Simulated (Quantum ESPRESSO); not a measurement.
# Germanium (Fd-3m): potentials for phonons, part 2 of 2

Wanted: the same phonon run on Germanium (Fd-3m) at several levels.

Quantum ESPRESSO 7.5; DFT LDA, scalar-relativistic, plane waves, PseudoDojo norm-conserving pseudopotentials.

So far. Step 5 (Linear response at Γ): The acoustic modes at Γ come out as far as 2.8 cm⁻¹ from zero, where they should vanish, a small numerical error. The relaxed cell has a = 5.620 Å (conventional setting).

### Step 6. Zone-centre analysis

A rigid shift of the crystal must cost nothing, but grids and finite bases break this; the acoustic sum rule is imposed before the matrix is diagonalised again.

File dynmat.in:

```
&input
   fildyn = 'g.dyn'
   asr = 'simple'
   fileig = 'dynmat.eig'
/
```

Run with:

```bash
$ dynmat.x -in dynmat.in > dynmat.out
```

The program printed:

```text
[banner, memory and clock lines left out]
Program DYNMAT v.7.5

     Reading Dynamical Matrix from file g.dyn
     ...Force constants read
     ...epsilon and Z* not read (not found on file)
     A direction for q was not specified:TO-LO splitting will be absent

     Polarizability (A^3 units)
     multiply by 1.000000 for Clausius-Mossotti correction
         0.000000    0.000000    0.000000
         0.000000    0.000000    0.000000
         0.000000    0.000000    0.000000

     IR activities are in (D/A)^2/amu units

# mode   [cm-1]    [THz]      IR
    1      0.00    0.0000    0.0000
    2      0.00    0.0000    0.0000
    3      0.00    0.0000    0.0000
    4    286.01    8.5745    0.0000
    5    286.01    8.5745    0.0000
    6    286.01    8.5745    0.0000
```

The job ended after 0.62 s (1 thread of Intel Xeon Platinum 8259CL at 2.50GHz (Skylake/Cascade Lake), shared host).

This step gave:

| Quantity | Value |
| --- | --- |
| highest optical zone-centre mode (no LO-TO term) | 286.0 cm⁻¹ |
| lowest optical zone-centre mode | 286.0 cm⁻¹ |

Unit eigenvectors of the mass-weighted matrix after the sum rule; no LO-TO term. Modes at Γ:

```csv
mode,frequency (cm⁻¹),symmetry
1,0.0,acoustic
2,0.0,acoustic
3,0.0,acoustic
4,286.0,T2g
5,286.0,T2g
6,286.0,T2g
```

Displacements in mode 4 (286.0 cm⁻¹), the largest set to 1:
```
Ge1  0.00  1.00  0.00
Ge2  0.00 -1.00  0.00
```

The rule moves no optical mode by more than 0.1 cm⁻¹.

### Step 7. Relaxation, LDA, JTH PAW

Each level has its own equilibrium cell, and frequencies belong to that cell.

The potential files change with the level, under the same file names as before.

This step: DFT LDA, scalar-relativistic, plane waves, JTH PAW pseudopotentials (Quantum ESPRESSO 7.5).

File relax.in:

```
&control
   calculation = 'vc-relax'
   prefix = 'x'
   outdir = './tmp'
   pseudo_dir = './pseudo'
   tprnfor = .true.
   tstress = .true.
   forc_conv_thr = 2.0d-05
   etot_conv_thr = 1.0d-07
   nstep = 40
/
&system
   ibrav = 0
   nat = 2
   ntyp = 1
   ecutwfc = 60
   ecutrho = 300.0
   occupations = 'smearing'
   smearing = 'mv'
   degauss = 0.02
/
&electrons
   conv_thr = 1.0d-11
   mixing_beta = 0.7
   electron_maxstep = 100
/
&ions
/
&cell
   press_conv_thr = 0.2
/
ATOMIC_SPECIES
 Ge     72.6300  Ge.upf
CELL_PARAMETERS angstrom
    -2.810065655    0.000000000    2.810065655
     0.000000000    2.810065655    2.810065655
    -2.810065655    2.810065655    0.000000000
ATOMIC_POSITIONS crystal
 Ge     0.500000000   0.500000000   0.500000000
 Ge     0.250000000   0.250000000   0.250000000
K_POINTS automatic
 12 12 12 0 0 0
```

Run with:

```bash
$ OMP_NUM_THREADS=1 mpirun -n 4 pw.x -nk 4 -in relax.in > relax.out
```

The program printed:

```text
[banners, grids, parts of the stress and lines that vanish by symmetry left out]
[banner, memory and clock lines left out]
Program PWSCF v.7.5

[...]
kinetic-energy cutoff     =      60.0000  Ry
     charge density cutoff     =     300.0000  Ry
     scf convergence threshold =      1.0E-11
[...]
energy convergence thresh.=      1.0E-07
     force convergence thresh. =      2.0E-05
     press convergence thresh. =      2.0E-01
     Exchange-correlation= SLA PW NOGX NOGC
                           (   1   4   0   0   0   0   0)
[...]
48 Sym. Ops., with inversion, found (24 have fractional translation)
[...]
number of k points=    72  Marzari-Vanderbilt smearing, width (Ry)=  0.0200
[...]
End of self-consistent calculation
[...]
the Fermi energy is    10.5729 ev
!    total energy              =    -619.54038057 Ry
[...]
48 Sym. Ops., with inversion, found (24 have fractional translation)
[...]
number of k points=    72  Marzari-Vanderbilt smearing, width (Ry)=  0.0200
[...]
c_bands:  1 eigenvalues not converged
     c_bands:  1 eigenvalues not converged
     c_bands:  1 eigenvalues not converged
     c_bands:  1 eigenvalues not converged
     c_bands:  1 eigenvalues not converged
     c_bands:  1 eigenvalues not converged
[...]
End of self-consistent calculation
[...]
the Fermi energy is    10.4984 ev
!    total energy              =    -619.54039884 Ry
[...]
convergence has been achieved in  11 iterations
[...]
atom    1 type  1   force =    -0.00000000    0.00000000    0.00000000
     atom    2 type  1   force =     0.00000000   -0.00000000   -0.00000000
     Total force =     0.000000     Total SCF correction =     0.000000
[...]
total   stress  (Ry/bohr**3)                   (kbar)     P=       -0.07
[...]
XML data file, charge density, pseudopotentials, collected wavefunctions
```

Wall time 5.2 min (4 MPI ranks).

Relaxation path:

```csv
step,energy less that of the first step (eV),largest force (eV/Å),pressure (GPa),volume (Å³)
1,0.0000,0.0000,0.30,44.38
2,-0.0001,0.0000,0.19,44.45
3,-0.0002,0.0000,0.08,44.52
4,-0.0002,0.0000,-0.01,44.58
5,-0.0002,0.0000,0.00,44.58
6,-0.0002,0.0000,-0.01,44.58
```

```csv
"conventional cell, symmetrised",before,after,change
a (Å),5.620,5.628,+0.1 %
b (Å),5.620,5.628,+0.1 %
c (Å),5.620,5.628,+0.1 %
volume (Å³/atom),22.19,22.29,+0.4 %
```

The relaxed structure:

```xyz
2
Lattice="-2.8142 0.0000 2.8142 0.0000 2.8142 2.8142 -2.8142 2.8142 0.0000" Properties=species:S:1:pos:R:3 pbc="T T T"
Ge   -2.8142    2.8142    2.8142
Ge   -1.4071    1.4071    1.4071
```

Read from the output:

| Quantity | Value |
| --- | --- |
| volume per atom | 22.29 Å³ |
| pressure | -0.007000 GPa |

The volume changes by +0.4 % from the cell with which this run began.

### Step 8. Ground state, LDA, JTH PAW

File scf.in:

```
&control
   calculation = 'scf'
   prefix = 'x'
   outdir = './tmp'
   pseudo_dir = './pseudo'
   tprnfor = .true.
   tstress = .true.
/
&system
   ibrav = 0
   nat = 2
   ntyp = 1
   ecutwfc = 50.0
   ecutrho = 250.0
   occupations = 'smearing'
   smearing = 'mv'
   degauss = 0.02
/
&electrons
   conv_thr = 1.0d-12
   mixing_beta = 0.7
   electron_maxstep = 100
/
ATOMIC_SPECIES
 Ge     72.6300  Ge.upf
CELL_PARAMETERS angstrom
    -2.814248563    0.000000000    2.814248563
     0.000000000    2.814248563    2.814248563
    -2.814248563    2.814248563    0.000000000
ATOMIC_POSITIONS crystal
 Ge     0.500000000   0.500000000   0.500000000
 Ge     0.250000000   0.250000000   0.250000000
K_POINTS automatic
 12 12 12 0 0 0
```

Run with:

```bash
$ OMP_NUM_THREADS=1 mpirun -n 4 pw.x -nk 4 -in scf.in > scf.out
```

The program printed:

```text
[banners, grids, parts of the stress and lines that vanish by symmetry left out]
[banner, memory and clock lines left out]
Program PWSCF v.7.5

[...]
kinetic-energy cutoff     =      50.0000  Ry
     charge density cutoff     =     250.0000  Ry
     scf convergence threshold =      1.0E-12
[...]
Exchange-correlation= SLA PW NOGX NOGC
                           (   1   4   0   0   0   0   0)
[...]
48 Sym. Ops., with inversion, found (24 have fractional translation)
[...]
number of k points=    72  Marzari-Vanderbilt smearing, width (Ry)=  0.0200
[...]
End of self-consistent calculation
[...]
the Fermi energy is    10.4984 ev
!    total energy              =    -619.54020270 Ry
[...]
convergence has been achieved in   9 iterations
[...]
atom    1 type  1   force =     0.00000000    0.00000000    0.00000000
     atom    2 type  1   force =     0.00000000    0.00000000    0.00000000
     Total force =     0.000000     Total SCF correction =     0.000000
[...]
total   stress  (Ry/bohr**3)                   (kbar)     P=       -1.13
[...]
XML data file, charge density, pseudopotentials, collected wavefunctions
```

Wall time 25 s (4 MPI ranks); 1.7 min of CPU time.

This step gave:

| Item | Value |
| --- | --- |
| pressure | -0.1130 GPa |

### Step 9. Linear response at Γ, LDA, JTH PAW

It starts from a fresh copy of the ground state of step 8.

File ph.in:

```
phonons
&inputph
   prefix = 'x'
   outdir = './tmp'
   fildyn = 'g.dyn'
   tr2_ph = 1.0d-18
   alpha_mix(1) = 0.4
   nmix_ph = 8
/
0.000000000000 0.000000000000 0.000000000000
```

Run with:

```bash
$ OMP_NUM_THREADS=1 mpirun -n 4 ph.x -nk 4 -in ph.in > ph.out
```

The program printed:

```text
[banners, grids, parts of the stress and lines that vanish by symmetry left out]
[banner, memory and clock lines left out]
Program PHONON v.7.5

[...]
Exchange-correlation= PW
                           (   1   4   0   0   0   0   0)
[...]
kinetic-energy cut-off    =      50.0000  Ry
     charge density cut-off    =     250.0000  Ry
     convergence threshold     =      1.0E-18
[...]
Exchange-correlation= PW
                           (   1   4   0   0   0   0   0)
[...]
q = (   0.0000000   0.0000000   0.0000000 )
     49 Sym.Ops. (with q -> -q+G )
     G cutoff =  358.2060  (  20107 G-vectors)     FFT grid: ( 40, 40, 40)
     G cutoff =  286.5648  (  14331 G-vectors)  smooth grid: ( 36, 36, 36)
     number of k points=    72  Marzari-Vanderbilt smearing, width (Ry)=  0.0200
[...]
Mode symmetry, O_h (m-3m)  point group:
[...]
Representation #   1 modes #   1   2   3
[...]
End of self-consistent calculation
     Convergence has been achieved
     Representation #   2 modes #   4   5   6
[...]
End of self-consistent calculation
     Convergence has been achieved
[...]
q = (    0.000000000   0.000000000   0.000000000 )
[...]
freq (    1) =      -0.210555 [THz] =      -7.023360 [cm-1]
     freq (    2) =      -0.210555 [THz] =      -7.023360 [cm-1]
     freq (    3) =      -0.210555 [THz] =      -7.023360 [cm-1]
     freq (    4) =       8.554506 [THz] =     285.347615 [cm-1]
     freq (    5) =       8.554506 [THz] =     285.347615 [cm-1]
     freq (    6) =       8.554506 [THz] =     285.347615 [cm-1]
[...]
Mode symmetry, O_h (m-3m)  point group:
     freq (   1-   3) =         -7.0  [cm-1]   --> T_1u G_15  G_4- I
     freq (   4-   6) =        285.3  [cm-1]   --> T_2g G_25' G_5+ R
```

The job ended after 6.3 min (4 MPI ranks; 25 min of CPU time).

This step gave:

| Property | Result |
| --- | --- |
| largest acoustic frequency at the zone centre before the sum rule | -7.02 cm⁻¹ |
| highest optical zone-centre mode (no LO-TO term) | 285.4 cm⁻¹ |
| lowest optical zone-centre mode | 285.4 cm⁻¹ |

The acoustic modes at Γ come out as far as 7.0 cm⁻¹ from zero, where they should vanish, a small numerical error.

### Step 10. Modes with the sum rule, LDA, JTH PAW

dynmat.in is that of step 6.

Run with:

```bash
$ dynmat.x -in dynmat.in > dynmat.out
```

The program printed:

```text
[banner, memory and clock lines left out]
Program DYNMAT v.7.5

     Reading Dynamical Matrix from file g.dyn
     ...Force constants read
     ...epsilon and Z* not read (not found on file)
     A direction for q was not specified:TO-LO splitting will be absent

     Polarizability (A^3 units)
     multiply by 1.000000 for Clausius-Mossotti correction
         0.000000    0.000000    0.000000
         0.000000    0.000000    0.000000
         0.000000    0.000000    0.000000

     IR activities are in (D/A)^2/amu units

# mode   [cm-1]    [THz]      IR
    1     -0.00   -0.0000    0.0000
    2      0.00    0.0000    0.0000
    3      0.00    0.0000    0.0000
    4    285.43    8.5571    0.0000
    5    285.43    8.5571    0.0000
    6    285.43    8.5571    0.0000
```

It took 0.6 s on 1 thread.

Unit eigenvectors of the mass-weighted matrix after the sum rule; no LO-TO term. Modes at Γ:

```csv
mode,frequency (cm⁻¹),symmetry
1,0.0,acoustic
2,0.0,acoustic
3,0.0,acoustic
4,285.4,T2g
5,285.4,T2g
6,285.4,T2g
```

With LDA and JTH PAW the highest optical mode lies at 285 cm⁻¹, -0.2 % from the first level, in a cell 0.4 % larger.

### Step 11. All levels side by side

Simple sum rule. Levels:

```csv
functional,potentials,ecutwfc (Ry),k mesh,volume (Å³/atom),pressure (GPa),gap (eV),optical mode 1 (cm⁻¹),optical mode 2 (cm⁻¹),optical mode 3 (cm⁻¹),mean ε∞,CPU time (s)
LDA,PseudoDojo norm-conserving,78,12x12x12,22.19,-0.02,0,286,286,286,–,2642
LDA,JTH PAW,50,12x12x12,22.29,-0.11,0,285.4,285.4,285.4,–,1613
```

### Step 12. Summary of results

| Property | Result |
| --- | --- |
| space group after relaxation | Fd-3m |
| volume per atom | 22.2 Å³ |
| highest optical zone-centre mode (no LO-TO term) | 286.0 cm⁻¹ |
| imaginary optical modes at the zone centre, first level (no q mesh in this session) | none |
| highest listed optical mode, LDA with PseudoDojo NC | 286.0 cm⁻¹ |
| highest listed optical mode, LDA with JTH PAW | 285.4 cm⁻¹ |

Counted from their means, the levels span 0.4 % in volume and 0.2 % in the highest listed mode, with one functional throughout. Left out of this account: PBE+D3(BJ) with GBRV ultrasoft, since it is gradient-corrected and no frozen-mode check or second program bears its response out; PBE with PseudoDojo NC, since its response did not finish; PBEsol with PseudoDojo NC, since its response did not finish; Wu-Cohen GGA with GBRV ultrasoft, since it is gradient-corrected and no frozen-mode check or second program bears its response out; vdW-DF-cx with GBRV ultrasoft, since it is gradient-corrected and no frozen-mode check or second program bears its response out. What is said of the levels holds for those shown. At the LDA level the optical modes of Germanium (Fd-3m) at the zone centre lie at 286 cm⁻¹. These are harmonic frequencies at zero temperature: anharmonic shifts and linewidths and thermal expansion are left out. In a metal the frequencies hang on the k mesh and the smearing, most of all near Kohn anomalies. This level closes the gap of a semiconductor at Γ; on a mesh that holds Γ the partly filled states there soften the zone-centre modes by up to a few per cent.

[Host names and launcher messages were left out of these logs when they were recorded.]

[Logs are printed without paths, hosts, clocks, repeated set-up lines and the standing remarks that a program may print on its own settings, such as how far it seeks lower states.]

[Hosts, paths, dates, database ids (printed as entryN), source tags and the programs' standing remarks are cut or masked in the printed files.]
